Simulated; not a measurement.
# Magnetic state of BaFeO3 from several starts

Does BaFeO3 prefer parallel or opposed moments?

Main program and level: unnamed code; LDA with U = 4.5 eV on Fe d; plane-wave spin-polarised DFT, collinear, default PAW files, self-consistent single point.

The database entry behind the starting cell differs from later determinations by our own check (an axis about 1.3 % long against later determinations), so it need not match the best structure at ambient conditions.

### 1. The starting structure

It takes space group Pm-3m (No. 221, cubic). Conventional cell: a = 4.020 Å, b = 4.020 Å, c = 4.020 Å, α = 90.00°, β = 90.00°, γ = 90.00°. Nearest to Ba lie 12 O at 2.84 Å. Nearest to Fe lie 6 O at 2.01 Å. Nearest to O lie 2 Fe at 2.01 Å and 4 Ba at 2.84 Å. Farther neighbours and most contacts between anions are not listed.

### 2. Start 1: ferro +

The first start has every moment pointing the same way.

input.yaml

```yaml
crystal:
  lattice:
    - [4.02, 0.0, 0.0]
    - [0.0, 4.02, 0.0]
    - [0.0, 0.0, 4.02]
  atoms:
    - { symbol: Ba, position: [0.0, 0.0, 0.0] }
    - { symbol: Fe, position: [0.5, 0.5, 0.5], spin: 4.0 }
    - { symbol: O, position: [0.5, 0.5, 0.0] }
    - { symbol: O, position: [0.0, 0.5, 0.5] }
    - { symbol: O, position: [0.5, 0.0, 0.5] }
magnetization:
  spin_polarized: true
kpoints:
  mp_grid: { grid: [8, 8, 8] }
hamiltonian:
  xc: lda
  hubbard:
    sites: [{ species: Fe, l: d, u_eff: 4.5 }]
    projectors: ortho-atomic
scf:
  occupations: { method: fermi_dirac, width: 0.1 }
checkpoint:
  write: ground.run
  compress: false
  write_wavefunctions: false
  write_every: 100000
```

Command:

```sh
dft run input.yaml --threads 4 --pin off --max-ram 8192MiB --backend cpu --events-out ev --progress --plain --runs-dir out
```

Numbers of over 12 decimals in the logs are rounded to 6 here.

The program printed:

```text
Engine: dft, x86_64-unknown-linux-gnu
Pseudopotentials: kind: paw
Pseudopotential: Ba, paw, valence charge 10, recommended cutoff 420 eV (normal), Ba.paw
Pseudopotential: Fe, paw, valence charge 16, recommended cutoff 420 eV (normal), Fe.paw
Pseudopotential: O, paw, valence charge 6, recommended cutoff 420 eV (normal), O.paw
Functional definition: SPW92
  exchange = slater_x
  correlation = pw_c
Crystal: 5 atoms, lattice volume = 64.965 Å³
Basis set: ecut = 420 eV, 1309 PW (Γ)
Bands: 29, of which v1, the nominal top of the filled ones, is band 22 counted from 1 (21 counted from 0)
Symmetry: 48 space group operations
Space group: Pm-3m (ITA 221), of the structure as read, at distance tolerance 4.0e-5 Å
Magnetic group: BNS 221.92 (UNI 1594), of the structure as read, at distance tolerance 4.0e-5 Å
k-points: 35 of 512
Non-local potential: Ba, projectors of the file, l = 0: 3, l = 1: 2, l = 2: 2, l = 3: 2
Non-local potential: Fe, projectors of the file, l = 0: 3, l = 1: 2, l = 2: 3, l = 3: 1
Non-local potential: O, projectors of the file, l = 0: 2, l = 1: 2, l = 2: 1
PAW form: soft (Blöchl's): semilocal exchange-correlation on the pseudo side does not see the compensation charge
PAW frozen core: Ba, regenerated for the run's functional, and the local potential with it (the file was generated under x = pbe(κ = 0.804, μ = 0.219515), c = pbe(β = 0.066725))
PAW frozen core: Fe, regenerated for the run's functional, and the local potential with it (the file was generated under x = pbe(κ = 0.804, μ = 0.219515), c = pbe(β = 0.066725))
PAW frozen core: O, regenerated for the run's functional, and the local potential with it (the file was generated under x = pbe(κ = 0.804, μ = 0.219515), c = pbe(β = 0.066725))
PAW one-centre angular grid: Ba, 194 points (default); XC on 64 Gauss nodes
PAW one-centre angular grid: Fe, 590 points (default); XC on 64 Gauss nodes
PAW one-centre angular grid: O, 110 points (default); XC on 64 Gauss nodes
Initial density: superposition of atomic densities (chi_scale 0.1, normalization cell, long waves kept (reshape's long-wave potential 0.00 eV rms))
Starting moments: Σ|m| = 4 μB on 1 of 5 sites
Initial wavefunctions: pseudopotential atomic-orbital guess
Functional: x = slater, c = lda
SCF iter   1: F=—  HF=-11865.611447 eV  |F-HF|=—  |Δ(HF+E_count)|=         —  Δρ=4.31e-2 (↑4.17e-2 ↓4.31e-2)  dr2=4.00e0  dr2_m=2.12e-1  M=4.020 μB ∫|m|=4.285 μB  β_m=1.00  ethr=3.10e-3  ⟨swp⟩=9.8  Hψ=10951  notcnv=0
preconditioner: auto → Kerker (q_TF=auto, 2.557 Å⁻¹)  [metal: Δε(μ)=0.063 eV  Ē_g=11.482 eV  σ=0.100 eV  W_gap=0.16  n_scr=18 (ndim 8)  ℏωp=26.9 eV  f_vac=0.000  D(μ)=0.94/eV (n_scr^D=6)]
spin=Collinear: Kerker preconditioning applied to the charge; magnetization (m = ρ↑ − ρ↓) channel mixes plain (no charge-response kernel on spin).
SCF iter   2: F=—  HF=-11865.145637 eV  |F-HF|=—  |Δ(HF+E_count)|=   4.66e-1  Δρ=2.48e-2 (↑2.31e-2 ↓2.48e-2)  dr2=2.22e0  dr2_m=8.75e-3  M=4.014 μB ∫|m|=4.365 μB  β_m=1.00  ethr=3.10e-3  ⟨swp⟩=3.0  Hψ=3761  notcnv=0  defer=31
SCF iter   3: F=—  HF=-11864.866989 eV  |F-HF|=—  |Δ(HF+E_count)|=   2.79e-1  Δρ=1.09e-2 (↑1.09e-2 ↓1.07e-2)  dr2=6.68e-1  dr2_m=2.23e-3  M=4.048 μB ∫|m|=4.339 μB  β_m=0.30  ethr=3.10e-3  ⟨swp⟩=4.4  Hψ=3841  notcnv=0  defer=31
SCF iter   4: F=—  HF=-11864.741453 eV  |F-HF|=—  |Δ(HF+E_count)|=   1.26e-1  Δρ=8.91e-3 (↑8.91e-3 ↓6.68e-3)  dr2=2.04e-1  dr2_m=4.89e-3  M=4.084 μB ∫|m|=4.326 μB  β_m=0.30  ethr=1.52e-3  ⟨swp⟩=4.1  Hψ=3989  notcnv=0  defer=30
SCF iter   5: F=—  HF=-11864.681238 eV  |F-HF|=—  |Δ(HF+E_count)|=   6.02e-2  Δρ=6.84e-3 (↑5.58e-3 ↓6.84e-3)  dr2=2.22e-2  dr2_m=1.37e-2  M=4.122 μB ∫|m|=4.308 μB  β_m=0.30  ethr=4.63e-4  ⟨swp⟩=3.7  Hψ=4412  notcnv=0  defer=29
SCF iter   6: F=—  HF=-11864.706622 eV  |F-HF|=—  |Δ(HF+E_count)|=   2.54e-2  Δρ=6.82e-3 (↑3.56e-3 ↓6.82e-3)  dr2=2.14e-2  dr2_m=1.21e-2  M=4.135 μB ∫|m|=4.304 μB  β_m=0.30  ethr=5.03e-5  ⟨swp⟩=1.9  Hψ=2631  notcnv=0  defer=28
SCF iter   7: F=—  HF=-11864.714554 eV  |F-HF|=—  |Δ(HF+E_count)|=   7.93e-3  Δρ=3.61e-3 (↑3.61e-3 ↓2.62e-3)  dr2=9.82e-4  dr2_m=5.18e-3  M=4.130 μB ∫|m|=4.306 μB  β_m=1.00  ethr=4.87e-5  ⟨swp⟩=2.2  Hψ=2988  notcnv=0  defer=28
SCF iter   8: F=—  HF=-11864.723494 eV  |F-HF|=—  |Δ(HF+E_count)|=   8.94e-3  Δρ=1.56e-3 (↑1.19e-3 ↓1.56e-3)  dr2=9.68e-4  dr2_m=9.09e-4  M=4.155 μB ∫|m|=4.311 μB  β_m=0.30  ethr=2.23e-6  ⟨swp⟩=2.5  Hψ=3742  notcnv=0  defer=28
SCF iter   9: F=—  HF=-11864.726327 eV  |F-HF|=—  |Δ(HF+E_count)|=   2.83e-3  Δρ=1.46e-3 (↑1.46e-3 ↓9.25e-4)  dr2=2.64e-3  dr2_m=2.44e-4  M=4.152 μB ∫|m|=4.313 μB  β_m=1.00  ethr=2.20e-6  ⟨swp⟩=2.1  Hψ=3678  notcnv=0  defer=27
SCF iter  10: F=—  HF=-11864.727021 eV  |F-HF|=—  |Δ(HF+E_count)|=   6.93e-4  Δρ=7.65e-4 (↑7.65e-4 ↓4.21e-4)  dr2=1.74e-4  dr2_m=1.83e-4  M=4.162 μB ∫|m|=4.314 μB  β_m=0.30  ethr=2.20e-6  ⟨swp⟩=2.0  Hψ=2695  notcnv=0  defer=27
SCF iter  11: F=—  HF=-11864.727585 eV  |F-HF|=—  |Δ(HF+E_count)|=   5.64e-4  Δρ=7.46e-4 (↑5.98e-4 ↓7.46e-4)  dr2=2.27e-5  dr2_m=2.67e-4  M=4.166 μB ∫|m|=4.313 μB  β_m=0.30  ethr=3.96e-7  ⟨swp⟩=2.1  Hψ=2515  notcnv=0  defer=27
Mixer restart at iter 11: flushing history
spin-set hold released at iteration 11 (site moments contracting): the magnetisation degrees of freedom join the quasi-Newton model from the next iteration; the mixer history was flushed
SCF iter  12: F=—  HF=-11864.727945 eV  |F-HF|=—  |Δ(HF+E_count)|=   3.60e-4  Δρ=6.81e-4 (↑5.80e-4 ↓6.81e-4)  dr2=1.71e-5  dr2_m=2.35e-4  M=4.168 μB ∫|m|=4.313 μB  β_m=0.58  ethr=5.15e-8  ⟨swp⟩=2.0  Hψ=3359  notcnv=0  defer=27
SCF iter  13: F=—  HF=-11864.728500 eV  |F-HF|=—  |Δ(HF+E_count)|=   5.55e-4  Δρ=4.97e-4 (↑2.55e-4 ↓4.97e-4)  dr2=9.12e-5  dr2_m=7.69e-5  M=4.177 μB ∫|m|=4.313 μB  β_m=0.82  ethr=3.89e-8  ⟨swp⟩=2.6  Hψ=3800  notcnv=0  defer=27
SCF iter  14: F=—  HF=-11864.728545 eV  |F-HF|=—  |Δ(HF+E_count)|=   4.46e-5  Δρ=3.40e-4 (↑3.08e-4 ↓3.40e-4)  dr2=2.00e-4  dr2_m=1.81e-6  M=4.178 μB ∫|m|=4.313 μB  β_m=0.68  ethr=3.89e-8  ⟨swp⟩=2.6  Hψ=3822  notcnv=0  defer=27
SCF iter  15: F=—  HF=-11864.728521 eV  |F-HF|=—  |Δ(HF+E_count)|=   2.38e-5  Δρ=1.22e-4 (↑9.49e-5 ↓1.22e-4)  dr2=2.09e-5  dr2_m=4.25e-7  M=4.179 μB ∫|m|=4.314 μB  β_m=0.84  ethr=3.89e-8  ⟨swp⟩=2.0  Hψ=3576  notcnv=0  defer=27
SCF iter  16: F=—  HF=-11864.728518 eV  |F-HF|=—  |Δ(HF+E_count)|=   2.31e-6  Δρ=3.83e-5 (↑2.59e-5 ↓3.83e-5)  dr2=1.92e-6  dr2_m=1.22e-7  M=4.180 μB ∫|m|=4.314 μB  β_m=0.87  ethr=3.89e-8  ⟨swp⟩=1.5  Hψ=2195  notcnv=0  defer=27
SCF iter  17: F=-11864.728518 eV  HF=-11864.728518 eV  |F-HF|=3.27e-8  |Δ(HF+E_count)|=   2.77e-7  Δρ=5.53e-6 (↑3.06e-6 ↓5.53e-6)  dr2=4.07e-8  dr2_m=3.74e-9  M=4.180 μB ∫|m|=4.314 μB  ethr=2.27e-10  ⟨swp⟩=2.8  Hψ=6454  notcnv=0
SCF 1 converged in 17 iterations: F = -11864.728518 eV  dr2 = 4.07e-8
  greatest PAW one-centre occupation: 1.002 electrons in one spin orbital (limit 2), on the Fe atom at site 1 (counted from 0), in its partial waves of l = 1
SCF converged after 17 iterations
Magnetization: 4.1803 μB (24.0902 up, 19.9098 down)
Absolute magnetization: 4.3249 μB (∫|ρ↑−ρ↓|, with the PAW one-centre terms)
Spin contamination: 0.2267 ħ² per cell (⟨S²⟩ above its minimum at these occupations)
Per-site moments (μB) at R_I (Å): [(0.00847268, 1.172560), (3.556363, 0.829125), (0.084933, 0.829125), (0.084933, 0.829125), (0.084933, 0.829125)]
Free energy (F): -11864.728518 eV
Harris-Foulkes:  -11864.728518 eV  (|F-HF|=3.27e-8)
Internal energy: -11864.670852 eV  (E = F + TS)
E sigma→0 (E₀):  -11864.699685 eV
Entropy (-TS):   -0.057666 eV (-11.533 meV/atom)
Fermi energy:    9.528781 eV
--- Per-component energies (eV) ---
  E_band       = -355.557453
  E_kinetic    = 1023.619448
  E_local      = -4216.480438  (includes V_loc(G=0)·N_el)
  E_nonlocal   = 433.653105
  E_hartree    = 1707.534414
  E_xc         = -499.014650
  E_vxc        = -563.809887  (∫ρ·V_xc dr)
  E_hubbard    = 2.309941  (on-site DFT+U / exact-exchange correction)
  E_vhub       = -8.917741  (the Hubbard potential's part of the band-sum identity)
  E_paw        = -6799.902253  (= ΣΔE_a)
  E_vpaw       = -438.700577  (= ΣTr[D̂ρ^β])
  E_aug_tail   = 0.007780  (compensation charges beyond the density's cutoff)
  E_ewald      = -3517.373015
  E_core_change = 0.974816  (= ΣΔE_core)
  E_smearing   = -0.057666  (= −TS)
  E_closure    = -0.000000  (closes the sum)
  Σ components = -11864.728518   (vs F -11864.728518, Δ=0.00e0)
Occupation matrices written to <dir>
```

Wall time 2.5 s (4 threads of Intel Xeon Platinum 8375C at 2.90GHz (Ice Lake), shared host); peak memory 0.66 GiB.

In the SCF lines HF is the Harris–Foulkes energy and dr2 the Hartree energy of the density residual, in eV; the loop may stop once dr2 is under the threshold and the program's other checks hold. Hψ counts applications of the Hamiltonian.

Site moment by atom:

```csv
atom,site moment (μB)
Ba1,0.01
Fe2,3.56
O3,0.08
O4,0.08
O5,0.08
```

The run ends ferromagnetic, with moments up to 3.56 μB.

### 3. Order 2, typed as antiferro q=(1/2,1/2,1/2) +−

Wavevectors q are in fractions of the reciprocal vectors of the first cell as typed.

Now an order with opposed moments, at the same cutoff and smearing.

The shells start from the occupation matrices of the lowest run so far, in the hope that the orders share one orbital state.

The cell is doubled to 10 atoms to hold this order.

input.yaml

```yaml
crystal:
  lattice:
    - [8.04, 0.0, 0.0]
    - [4.02, 4.02, 0.0]
    - [4.02, 0.0, 4.02]
  atoms:
    - { symbol: Ba, position: [0.0, 0.0, 0.0] }
    - { symbol: Ba, position: [0.5, 0.0, 0.0] }
    - { symbol: Fe, position: [0.75, 0.5, 0.5], spin: 4.0 }
    - { symbol: Fe, position: [0.25, 0.5, 0.5], spin: -4.0 }
    - { symbol: O, position: [0.0, 0.5, 0.0] }
    - { symbol: O, position: [0.5, 0.5, 0.0] }
    - { symbol: O, position: [0.5, 0.5, 0.5] }
    - { symbol: O, position: [0.0, 0.5, 0.5] }
    - { symbol: O, position: [0.0, 0.0, 0.5] }
    - { symbol: O, position: [0.5, 0.0, 0.5] }
magnetization:
  spin_polarized: true
kpoints:
  mp_grid: { grid: [4, 8, 8] }
hamiltonian:
  xc: lda
  hubbard:
    occupation_matrices:
      a1_more:
        matrix:
          - [0.9236, 0.0, 0.0, 0.0, 0.0]
          - [0.0, 0.998, 0.0, 0.0, 0.0]
          - [0.0, 0.0, 0.998, 0.0, 0.0]
          - [0.0, 0.0, 0.0, 0.9236, 0.0]
          - [0.0, 0.0, 0.0, 0.0, 0.998]
      a1_less:
        matrix:
          - [0.312, 0.0, 0.0, 0.0, 0.0]
          - [0.0, 0.1838, 0.0, 0.0, 0.0]
          - [0.0, 0.0, 0.1838, 0.0, 0.0]
          - [0.0, 0.0, 0.0, 0.312, 0.0]
          - [0.0, 0.0, 0.0, 0.0, 0.1838]
    sites:
      - { site: 2, l: d, u_eff: 4.5, starting_ns: [{ spin: up, occupation_matrix: a1_more }, { spin: down, occupation_matrix: a1_less }] }
      - { site: 3, l: d, u_eff: 4.5, starting_ns: [{ spin: up, occupation_matrix: a1_less }, { spin: down, occupation_matrix: a1_more }] }
    projectors: ortho-atomic
scf:
  occupations: { method: fermi_dirac, width: 0.1 }
  lower_state_search: "off"
checkpoint:
  write: ground.run
  compress: false
  write_wavefunctions: false
  write_every: 100000
```

The program printed:

```text
[...]
Crystal: 10 atoms, lattice volume = 129.930 Å³
Basis set: ecut = 420 eV, 2637 PW (Γ)
Bands: 58, of which v1, the nominal top of the filled ones, is band 44 counted from 1 (43 counted from 0)
Symmetry: 48 space group operations
[...]
k-points: 19 of 256
[...]
Starting moments: Σ|m| = 8 μB on 2 of 10 sites
Starting magnetic order: antiferromagnet; a translation exchanges its spin sublattices: spin-degenerate at every k-point
[...]
SCF iter   1: F=—  HF=-23730.991557 eV  |F-HF|=—  |Δ(HF+E_count)|=         —  Δρ=4.27e-2 (↑4.27e-2 ↓4.27e-2)  dr2=8.44e0  dr2_m=1.85e-1  M=0.000 μB ∫|m|=7.592 μB  β_m=1.00  ethr=3.10e-3  ⟨swp⟩=7.6  Hψ=4748  notcnv=0  defer=40
[...]
SCF iter  17: F=-23729.129240 eV  HF=-23729.129240 eV  |F-HF|=2.60e-8  |Δ(HF+E_count)|=   5.08e-8  Δρ=2.96e-6 (↑2.96e-6 ↓2.96e-6)  dr2=2.94e-8  dr2_m=4.81e-9  M=0.000 μB ∫|m|=7.891 μB  ethr=1.14e-10  ⟨swp⟩=2.1  Hψ=3011  notcnv=0
SCF 1 converged in 17 iterations: F = -23729.129240 eV  dr2 = 2.94e-8
[...]
SCF converged after 17 iterations
Magnetization: 0.0000 μB (44.0000 up, 44.0000 down)
Absolute magnetization: 7.8946 μB (∫|ρ↑−ρ↓|, with the PAW one-centre terms)
[...]
Per-site moments (μB) at R_I (Å): [(-5.241327200032087e-16, 1.172560), (5.278642267524241e-16, 1.172560), (3.554628, 0.829125), (-3.554628, 0.829125), (1.1426510125980608e-16, 0.829125), (-1.0066027307888582e-16, 0.829125), (-5.12609749883537e-16, 0.829125), (5.315928874685941e-16, 0.829125), (6.744991519952832e-17, 0.829125), (-3.313383850263697e-17, 0.829125)]
Free energy (F): -23729.129240 eV
[...]
Internal energy: -23728.919824 eV  (E = F + TS)
E sigma→0 (E₀):  -23729.024532 eV
Entropy (-TS):   -0.209415 eV (-20.942 meV/atom)
Fermi energy:    9.362508 eV
[...]
--- Specified on-site occupations, and those of the state reported ---
  electrons in the specified blocks: 12.0332 specified, 12.0811 found
  site 2 (l=d) ↓: largest change of an orbital's occupation 0.0575; electrons 1.1754 specified, 1.1763 found; spectral distance 0.1047
  site 3 (l=d) ↑: largest change of an orbital's occupation 0.0575; electrons 1.1754 specified, 1.1763 found; spectral distance 0.1047
[...]
Occupation matrices written to <dir>
```

Run time: 3.2 s. Hardware: 4 threads; peak memory 0.89 GiB.

Site moment by atom:

| atom | site moment (μB) |
| --- | --- |
| Ba1 | 0.00 |
| Ba2 | 0.00 |
| Fe3 | 3.55 |
| Fe4 | -3.55 |
| O5 | 0.00 |
| O6 | 0.00 |
| O7 | 0.00 |
| O8 | 0.00 |
| O9 | 0.00 |
| O10 | 0.00 |

The run ends antiferromagnetic, with moments up to 3.55 μB, 32.8 meV an atom above the first run in free energy.

(Part 1 of 2 ends here.)

[Logs and program files are shortened in this print: banners, set-up blocks, solver, clock and traceback lines can be left out without a mark of their own.]

[Logs are printed without paths, hosts, clocks, repeated set-up lines and the standing remarks that a program may print on its own settings, such as how far it seeks lower states.]

[Hosts, paths, dates, database ids (printed as entryN), source tags and the programs' standing remarks are cut or masked in the printed files.]

[Where a cell is said to come from a database of computed structures, the database is the Materials Project.]
